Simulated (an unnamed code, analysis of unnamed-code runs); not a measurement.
# AlN (P6_3mc): C_N, q = 0, part 2 of 2

Wanted: the geometry of C_N at charge 0 in AlN (P6_3mc), and the states that it brings. We take a cell of 96 host atoms with 1 N taken out and 1 C put in.

unnamed code; plane-wave PAW DFT, LDA; relaxation and single points of a defect supercell.

So far: Set-up; Relaxing the atoms, LDA.

## (3) Single point

Level of this step: plane-wave PAW DFT, LDA; single point of a neutral defect supercell on the structure relaxed with LDA (unnamed code).

This run also reports how far each state near the gap is spread, and the spin density at the nuclei.

q0_M1.point/input.yaml

```yaml
crystal:
  checkpoint: "../q0_M1.relax_smeared.run"
  host: checkpoint
basis:
  ecutwfc: 420
  xc_grid: 2
hamiltonian:
  xc: lda
kpoints:
  mp_grid: { grid: [1, 1, 1] }
magnetization:
  spin_polarized: true
  initial_magnetization: 1
  spin_locking: { lock_magnetization: hard }
scf:
  occupations: { method: fermi_dirac, width: 0.01 }
  max_iter: 60
output:
  forces: true
  eigenvalues: true
  charged_corrections:
    epsilon: [4.5, 4.5, 4.73]
    static_epsilon: [8.21, 8.21, 9.77]
    defect_position: [0.5, 0.666667, 0.4395]
  eigenstates: { localisation: true }
  populations: true
  efg: {}
  band_densities: [{ bands: [v1, v1] }, { bands: [c1, c1] }]
  write_density: true
  write_potential: true
  volumetric_format: npy
  elf: true
checkpoint:
  write: "../q0_M1.point.run"
  compress: false
  write_wavefunctions: false
  write_every: 100000
```

Run with:

```bash
dft run input.yaml --threads 4 --pin off --max-ram 7536MiB --backend cpu --events-out ev --progress --plain --runs-dir out
```

Numbers of over 12 decimals in the logs are rounded to 6 here.

The log of the run:

```text
[...]
crystal.checkpoint: the structure is that of <dir>, a `relax` run, at its step 10: its result, under lda at a charge of 0 e; 96 atoms read, 1 with a starting moment; this run starts in the magnetic order that was found there; [...]
[...]
Crystal: 96 atoms, lattice volume = 980.230 Å³
Basis set: ecut = 420 eV, 19239 PW (Γ), exchange–correlation on 144×144×144 points (8 copies of the dense FFT grid, shifted against one another)
Bands: 288, of which v1, the nominal top of the filled ones, is band 192 counted from 1 (191 counted from 0)
Symmetry: 1 space group operations
[...]
k-points: 1
[...]
Starting moments: Σ|m| = 1 μB on 1 of 96 sites
[...]
SCF iter   1: F=—  HF=-42650.782222 eV  |F-HF|=—  |Δ(HF+E_count)|=         —  Δρ=6.90e-2 (↑6.88e-2 ↓6.90e-2)  dr2=2.31e2  dr2_m=2.34e-1  M=1.000 μB ∫|m|=1.144 μB  β_m=0.30  ethr=3.10e-3  ⟨swp⟩=6.0  Hψ=2562  notcnv=0  defer=3
[...]
SCF iter  12: F=-42576.562875 eV  HF=-42576.562875 eV  |F-HF|=8.91e-9  |Δ(HF+E_count)|=  4.66e-10  Δρ=5.50e-7 (↑5.16e-7 ↓5.50e-7)  dr2=1.05e-8  dr2_m=2.54e-10  M=1.000 μB ∫|m|=1.085 μB  ethr=4.99e-12  ⟨swp⟩=6.0  Hψ=2359  notcnv=0
SCF 1 converged in 12 iterations: F = -42576.562875 eV  dr2 = 1.05e-8
[...]
SCF converged after 12 iterations
[...]
Magnetization: 1.0000 μB (192.0000 up, 191.0000 down)
Absolute magnetization: 1.0877 μB (∫|ρ↑−ρ↓|, with the PAW one-centre terms)
[...]
Per-site moments (μB) at R_I (Å): [(4.181557852783292e-5, 0.773756), (1.4115037554062663e-5, 0.773891), (-9.565962006506983e-5, 0.773641), [... 93 left out ...]
Free energy (F): -42576.562875 eV
[...]
Internal energy: -42576.562875 eV  (E = F + TS)
E sigma→0 (E₀):  -42576.562875 eV
Entropy (-TS):   -0.000000 eV (-0.000 meV/atom)
Fermi energy:    7.616685 (↑ 9.433523, ↓ 7.616685) eV
[...]
--- Forces (eV/Å), atoms counted from 1 ---
  atom   1  Al    -0.00000742    -0.00022301     0.00086113
  atom   2  Al    -0.00093950     0.00044942     0.00059952
  [... 27 atoms left out ...]
  atom  30  Al    -0.00027256    -0.00416913    -0.00173536
  [... 2 atoms left out ...]
  atom  33  N     -0.00059176    -0.00067841     0.00069869
  [... 39 atoms left out ...]
  atom  73  Al    -0.00040059    -0.00435491     0.00041678
  [... 2 atoms left out ...]
  atom  76  Al    -0.00068873     0.00174673     0.00165787
  atom  77  Al    -0.00087010     0.00114259     0.00315704
  [... 1 atom left out ...]
  atom  79  N     -0.00031245    -0.00017094     0.00043543
  atom  80  N     -0.00018683     0.00004581     0.00106209
  [... 1 atom left out ...]
  atom  82  C      0.00133906     0.00360461    -0.00475624
  [... 2 atoms left out ...]
  atom  85  Al    -0.00012121     0.00099526    -0.00220623
  [... 5 atoms left out ...]
  atom  91  N     -0.00146515     0.00012896    -0.00009801
  [... 5 atoms left out ...]
  max |Σ_I F_I| component: 4.95e-6 eV/Å
--- PAW observables at the nuclei: V_zz in 10²¹ V/m², potentials from the cell's mean, atoms counted from 1 ---
  [... 58 lines on atoms farther from the defect left out ...]
  atom  30  Al V_zz =    -1.747522   η = 0.9525   by run symmetry: allowed
            electrostatic potential = -1232.511277 V   contact ρ = 9982.129400 e/Å³   contact ρ_s (e/Å³): all electrons -0.110841, valence -0.104688
  [... 4 lines on atoms farther from the defect left out ...]
  atom  33  N  V_zz =    +0.694042   η = 0.2994   by run symmetry: allowed
[...]
atom  73  Al V_zz =    +2.463885   η = 0.0219   by run symmetry: allowed
[...]
atom  76  Al V_zz =    +1.719283   η = 0.9808   by run symmetry: allowed
[...]
atom  77  Al V_zz =    +1.723809   η = 0.9490   by run symmetry: allowed
[...]
atom  79  N  V_zz =    +0.657587   η = 0.2908   by run symmetry: allowed
[...]
atom  80  N  V_zz =    +0.641327   η = 0.2869   by run symmetry: allowed
[...]
atom  82  C  V_zz =    +5.266592   η = 0.0029   by run symmetry: allowed
[...]
atom  85  Al V_zz =    +1.210769   η = 0.0174   by run symmetry: allowed
[...]
atom  91  N  V_zz =    +0.628778   η = 0.2411   by run symmetry: allowed
[...]
--- Band table (eV) ---
[...]
--- Löwdin populations: 96 sites ---
  site symbol       q [e]    m [muB]
     0     Al      1.9203    -0.0001
     1     Al      1.9184     0.0001
  [... 27 atoms left out ...]
    29     Al      1.9689    -0.0072
  [... 2 atoms left out ...]
    32      N      5.9960     0.0504
  [... 39 atoms left out ...]
    72     Al      1.9412     0.0542
  [... 2 atoms left out ...]
    75     Al      1.9687    -0.0064
    76     Al      1.9686    -0.0059
  [... 1 atom left out ...]
    78      N      5.9972     0.0478
    79      N      5.9977     0.0466
  [... 1 atom left out ...]
    81      C      5.0435     0.5334
  [... 2 atoms left out ...]
    84     Al      1.9107    -0.0010
  [... 5 atoms left out ...]
    90      N      5.9935     0.0607
  [... 5 atoms left out ...]
  spilling = 0.008036 (of n_electrons = 383.000000)
--- Band densities, each state counted as filled ---
  window                                       electrons  max residual (eV)  cut levels
  bands: [v1, v1]                    1.000000 + 1.000000             4.4e-5           0
  bands: [c1, c1]                    1.000000 + 1.000000             3.8e-5           0
```

Run time: 13 s. Hardware: 4 threads of AMD EPYC 9R45, shared host; peak memory 1.8 GiB; 49 s of CPU time.

In the SCF lines HF is the Harris–Foulkes energy and dr2 the Hartree energy of the density residual, in eV; the loop may stop once dr2 is under the threshold and the program's other checks hold. Hψ counts applications of the Hamiltonian.

From eigenstates.tsv, first k-point; energies on the run's zero. The participation number counts the atoms that a state is spread over, of 96; bands count from 0.

```tsv
spin	band	energy (eV)	occupation	participation	largest share on	share
down	185	6.517	1.00	41.6	N45	0.05
down	186	6.779	1.00	52.9	N48	0.03
down	187	6.779	1.00	52.9	N22	0.03
down	188	6.995	1.00	51.2	C82	0.03
down	189	7.473	1.00	5.2	C82	0.41
down	190	7.475	1.00	5.2	C82	0.41
down	191	7.752	0.00	5.3	C82	0.41
down	192	11.574	0.00	93.5	N94	0.02
down	193	12.029	0.00	89.5	Al89	0.02
down	194	12.029	0.00	89.5	Al42	0.02
down	195	12.363	0.00	87.5	Al54	0.02
up	186	6.760	1.00	49.9	C82	0.04
up	187	6.760	1.00	49.9	C82	0.04
up	188	6.888	1.00	25.6	C82	0.15
up	189	7.262	1.00	14.2	C82	0.23
up	190	7.295	1.00	6.2	C82	0.38
up	191	7.297	1.00	6.1	C82	0.38
up	192	11.564	0.00	93.6	N94	0.02
up	193	12.023	0.00	89.7	Al89	0.02
up	194	12.023	0.00	89.7	Al42	0.02
up	195	12.358	0.00	87.8	Al54	0.02
up	196	12.362	0.00	73.8	Al73	0.02
```

Under LDA at the zone centre alone, the highest filled state is spin down, spread over 5 of 96 atoms, and the lowest empty one, 0.28 eV above it, is spin down, spread over 5 of 96 atoms.

Löwdin populations of the atoms near the centre, and their excess over far atoms of the same element, which can also hold differences between inequivalent host sites (the log counts sites from 0):

```tsv
atom	distance from the centre (Å)	electrons	excess
C82	0.08	5.043	-
Al73	1.92	1.941	0.021
Al76	1.93	1.969	0.048
Al77	1.94	1.969	0.048
Al30	1.94	1.969	0.049
Al85	3.02	1.911	-0.010
N79	3.05	5.997	-0.017
N33	3.05	5.996	-0.018
```

The largest moments in the atoms' spheres: C82 0.30, N92 0.05, N91 0.04, N45 0.04, N33 0.04, N79 0.04 μB.

Isotropic hyperfine couplings from the contact spin densities (Fermi contact term with core polarisation, no dipolar part), the largest:

```tsv
atom	isotope	distance from the centre (Å)	contact spin density (e/Å³)	A (MHz)
Al73	27Al	1.92	0.319	55.2
Al30	27Al	1.94	-0.111	-19.1
Al76	27Al	1.93	-0.105	-18.2
Al77	27Al	1.94	-0.102	-17.7
C82	13C	0.08	0.0742	12.4
Al85	27Al	3.02	0.0512	8.8
Al42	27Al	4.72	0.0319	5.5
Al88	27Al	4.72	0.0313	5.4
Al89	27Al	4.73	0.0310	5.3
N92	14N	3.07	0.0560	2.7
```

Spin density in the ac plane at fractional y = 0.667, through the centre, with atoms of Al and N and C within 0.45 Å of it.

Ten even steps from '_' (0.00 e/Å³) to '@' (0.39 e/Å³), each cell a mean:
```
____________________________________________________________
____________________________________________________________
____________________________________________________________
____________________________________________________________
____________________________________________________________
____________________________________________________________
________________________________________....________________
______________________________________....__________________
______________________________________....__________________
____________________________________________________________
____________________________..::..__________________________
__________________________::++##==..________________________
__________________________..++@@--__________________________
____________________________++%%::__________________________
__________________________::**%%--..________________________
__________________________..--==::__________________________
____________________________....____________________________
____________________________________________________________
______________________________________....__________________
________________________________________..__________________
________________________________________..__________________
____________________________________________________________
____________________________________________________________
____________________________________________________________
```
Columns run along a (10.7 Å), rows up along c (9.9 Å). Atoms in or near the plane, at fractional coordinates: Al at (0.00, 0.25), Al at (0.17, 0.50), N at (0.17, 0.19), N at (0.00, 0.44), Al at (0.00, 0.75), Al at (0.17, 0.00), N at (0.17, 0.69), N at (0.00, 0.94), Al at (0.50, 0.25), Al at (0.67, 0.50), N at (0.67, 0.19), C at (0.50, 0.45), Al at (0.50, 0.74), Al at (0.67, 0.00) and more.

Valence density in the ac plane at fractional y = 0.667, through the centre, with atoms of Al and N and C within 0.45 Å of it. It is the smooth field of the valence electrons, not physical close to the nuclei.

Ten even steps from '0' (0.0 e/Å³) to '9' (3.6 e/Å³), each cell a mean:
```
862000000000037852000000000037
972000000000138972000000000138
631000000000024631000000000024
110000000000001110000000000001
000000000000000000000000000000
000123200000000000123210000000
001378520000000001378520000000
001489620000000001389620000000
000245310000000000145310000000
000011100000000000011100000000
000000000000000000000000000000
321000000000012211000000000012
962000000000124442100000000037
972000000000024442100000000038
631000000000012221000000000014
110000000000001100000000000001
000000000000000000000000000000
000123200000000000123200000000
001378520000000001378520000000
001489620000000001489620000000
000245310000000000246310000000
000011100000000000011100000000
000000000000000000000000000000
221000000000012221000000000012
```
Columns run along a (10.7 Å), rows up along c (9.9 Å). Atoms in or near the plane, at fractional coordinates: Al at (0.00, 0.25), Al at (0.17, 0.50), N at (0.17, 0.19), N at (0.00, 0.44), Al at (0.00, 0.75), Al at (0.17, 0.00), N at (0.17, 0.69), N at (0.00, 0.94), Al at (0.50, 0.25), Al at (0.67, 0.50), N at (0.67, 0.19), C at (0.50, 0.45), Al at (0.50, 0.74), Al at (0.67, 0.00) and more.

Electrostatic potential energy in the ac plane at fractional y = 0.667, through the centre, with atoms of Al and N and C within 0.45 Å of it. With pseudopotentials it is smooth inside the atoms' cores, unlike the true potential.

Ten even steps from '_' (-46 eV) to '@' (12 eV), each cell a mean:
```
__--##**##%%**##@@@@@@@@@@##::__==##**##%%**##@@@@@@@@@@##..
__::####****##%%@@@@@@@@@@**____::####****##%%@@@@@@@@@@**__
--**@@@@%%%%@@@@@@@@@@@@@@%%++--**@@@@%%%%%%@@@@@@@@@@@@%%++
##%%@@@@@@@@@@@@@@@@@@@@@@@@%%##%%@@@@@@@@@@@@@@@@@@@@@@%%%%
****##@@@@@@@@@@@@@@@@@@%%##******%%@@@@@@@@@@@@@@@@@@%%##**
%%####%%####%%@@@@@@@@@@%%**##%%####%%####%%@@@@@@@@@@%%**%%
%%**##**::__==%%@@@@@@@@%%**##%%**##**::__--%%@@@@@@@@%%**##
**##%%**____::%%@@@@@@@@@@##****##%%**____::%%@@@@@@@@@@##**
%%@@@@%%++==**@@@@@@@@@@@@@@%%%%%%@@%%++==**@@@@@@@@@@@@@@%%
@@@@@@%%%%##%%@@@@@@@@@@@@@@@@@@@@@@@@%%##%%@@@@@@@@@@@@@@@@
@@@@%%##******##@@@@@@@@@@@@@@@@@@@@##******##@@@@@@@@@@@@@@
##%%%%**%%%%##**%%@@@@@@@@@@##**##%%**##%%##**%%@@@@@@@@@@%%
__--##**##%%**##@@@@@@@@@@##____--######%%##**%%@@@@@@@@##::
__::####****##%%@@@@@@@@@@##..__--%%%%******%%@@@@@@@@@@**__
==**@@@@%%%%@@@@@@@@@@@@@@%%**++##@@@@%%%%%%@@@@@@@@@@@@%%++
##%%@@@@@@@@@@@@@@@@@@@@@@%%%%##%%@@@@@@@@@@@@@@@@@@@@@@%%##
****##@@@@@@@@@@@@@@@@@@%%##******%%@@@@@@@@@@@@@@@@@@%%##**
%%####%%####%%@@@@@@@@@@%%**##%%####%%%%##%%@@@@@@@@@@%%**%%
%%**##**::__==%%@@@@@@@@%%**##%%**##**::__==%%@@@@@@@@%%**##
**##%%**____::%%@@@@@@@@@@##****##%%**____::%%@@@@@@@@@@##**
%%@@@@%%++==**@@@@@@@@@@@@@@%%%%%%@@%%++==**@@@@@@@@@@@@@@%%
@@@@@@%%####%%@@@@@@@@@@@@@@@@@@@@@@%%%%##%%@@@@@@@@@@@@@@@@
@@@@%%##******##@@@@@@@@@@@@@@@@@@%%##******##@@@@@@@@@@@@@@
##%%%%**%%%%##**%%@@@@@@@@@@%%##%%%%**%%%%##**%%@@@@@@@@@@%%
```
Columns run along a (10.7 Å; values clipped at the 3rd and 97th percentile), rows up along c (9.9 Å). Atoms in or near the plane, at fractional coordinates: Al at (0.00, 0.25), Al at (0.17, 0.50), N at (0.17, 0.19), N at (0.00, 0.44), Al at (0.00, 0.75), Al at (0.17, 0.00), N at (0.17, 0.69), N at (0.00, 0.94), Al at (0.50, 0.25), Al at (0.67, 0.50), N at (0.67, 0.19), C at (0.50, 0.45), Al at (0.50, 0.74), Al at (0.67, 0.00) and more.

From the caveats of place-levels on the LDA run of this state at the zone centre alone, each cut to its opening words:

- charge 0 (1 μB): its only k-point is the zone centre, where a defect's energies can be off by tenths of an eV or more
- charge 0 (1 μB): it set out from the moments of a save, which an earlier run chose

## (4) Results

| Quantity | Value |
| --- | --- |
| charge | 0 |
| total moment | 1.00 μB, locked in the input |
| energy gained in the first finished relaxation of this state as set up | 2.96 eV, from the randomly displaced start |
| largest displacement from the ideal sites | 0.08 Å |
| neighbours of C82 | Al 1.91, Al 1.91, Al 1.91, Al 2.00, Al 2.93, N 3.00, N 3.00, N 3.00 Å |
| move of C82 off its site | 0.08 Å |
| highest filled state at the first k-point | spin down, spread over 5 of 96 atoms |
| lowest empty state at the first k-point | 0.28 eV above it, spin down, spread over 5 of 96 atoms |
| largest moment in an atom's sphere | 0.30 μB on C82 |
| largest contact hyperfine coupling | 55 MHz (27Al, Al73) |

At charge 0 the cell relaxes by 2.96 eV from its start (a figure that depends in part on that start) in its first finished relaxation; after the last one (LDA) atoms stand up to 0.08 Å from the ideal sites; at the first k-point the highest filled state is spread over 5 of 96 atoms and the lowest empty one lies 0.28 eV above it. place-levels (LDA) holds charge 0 at 1 μB, and puts (0/−1) at 0.92 eV above the valence top, with a gap of 4.42 eV. The energy fell by 2.965 eV from the randomly displaced start; against the sites as typed, C82 ends farthest off, by 0.08 Å, once the mean shift is taken out. Keep in mind: sampling at the zone centre alone can move energies of charged and open-shell states by tenths of an eV or more in cells of this size; LDA makes the gap too small and tends to spread out bound carriers.

[Logs are printed without paths, hosts, clocks, repeated set-up lines and the standing remarks that a program may print on its own settings, such as how far it seeks lower states.]

[Hosts, paths, dates, database ids (printed as entryN), source tags and the programs' standing remarks are cut or masked in the printed files.]

[A defect's name tells the site on which it was built; relaxed atoms can leave that site.]

[For some hosts the program warned that the k-mesh of the response run may be too coarse for force constants and the static dielectric constant; such warnings are not shown here.]
